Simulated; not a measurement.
## AlRu (Pm-3m): energy less the reference against strain, fitted and tested on a withheld row

System: AlRu (Pm-3m), 1 Al and 1 Ru in the cell. From the study “AlRu (Pm-3m): modes against uniaxial strain along [001]”.

Method: DFT LDA, scalar-relativistic, plane waves, PAW; PAW set soft_1. Settings shared by all rows: cutoff 420 eV. The runs are without spin polarisation, although the cell has an odd electron count. The PAW files were made for PBE; the program adapts parts of them to the functional of the run, but their partial waves stay those of PBE, an approximation that was not tested in this session. Only the zone centre was solved, so an instability at another wavevector cannot show here.

Stress is positive in compression; energies are extrapolated to zero smearing, and E0 is that at rest; the edges not held and the atoms are relaxed in each cell; all runs use 16×16×16 k points and Methfessel-Paxton smearing of 0.2 eV.

Results; the value marked ? is withheld:

| strain (%) | energy less the reference (meV/atom) |
| --- | --- |
| -4 | 17.30 |
| -3 | 9.48 |
| -2 | 4.12 |
| -1 | 1.00 |
| 0 | 0.00 |
| 1 | 0.96 |
| 2 | 3.76 |
| 3 | 8.26 |
| 4 | ? |

Fit the rows given and predict the energy less the reference at strain = 4 %.

**Law.** Counted from rest, the energy starts with the square of the strain, and a cubic term holds the first anharmonic part. In symbols, E = c2 x² + c3 x³, x in %, with energy less the reference in meV/atom.

**Fit.** Least squares on 7 rows gives c2 = 0.98688 and c3 = -0.02331.

| strain (%) | computed | fit | computed − fit |
| --- | --- | --- | --- |
| -4 | 17.30 | 17.282 | 0.018 |
| -3 | 9.48 | 9.511 | -0.031 |
| -2 | 4.12 | 4.134 | -0.014 |
| -1 | 1.00 | 1.010 | -0.010 |
| 1 | 0.96 | 0.964 | -0.004 |
| 2 | 3.76 | 3.761 | -0.001 |
| 3 | 8.26 | 8.253 | 0.007 |

The cubic term is negative, so stretching costs less than compression of the same size.

**Prediction.** At strain = 4 % the law predicts 14.298 meV/atom. The computed value is 14.33 meV/atom, 0.032 above the prediction. The row lies beyond the fitted rows, so this is an extrapolation. The miss is 2.1 times the rms residual of the fit, 0.015.

Measured cost of this study's runs, whether or not they are used above (LDA, AlRu, 2 atoms, cutoff 420 eV), all on 4 threads of Arm Neoverse V1, shared host:

| run | k-mesh | runs | wall time |
| --- | --- | --- | --- |
| cell relaxation | 6×6×6 | 1 | 1.1 s |
| cell relaxation | 14×14×14 | 1 | 2.3 s |
| cell relaxation | 16×16×16 | 9 | 2.8 to 12 s each |
| DFPT phonons | 16×16×16 | 9 | 8.8 to 26 s each |

[Hosts, paths, dates, database ids (printed as entryN), source tags and the programs' standing remarks are cut or masked in the printed files.]
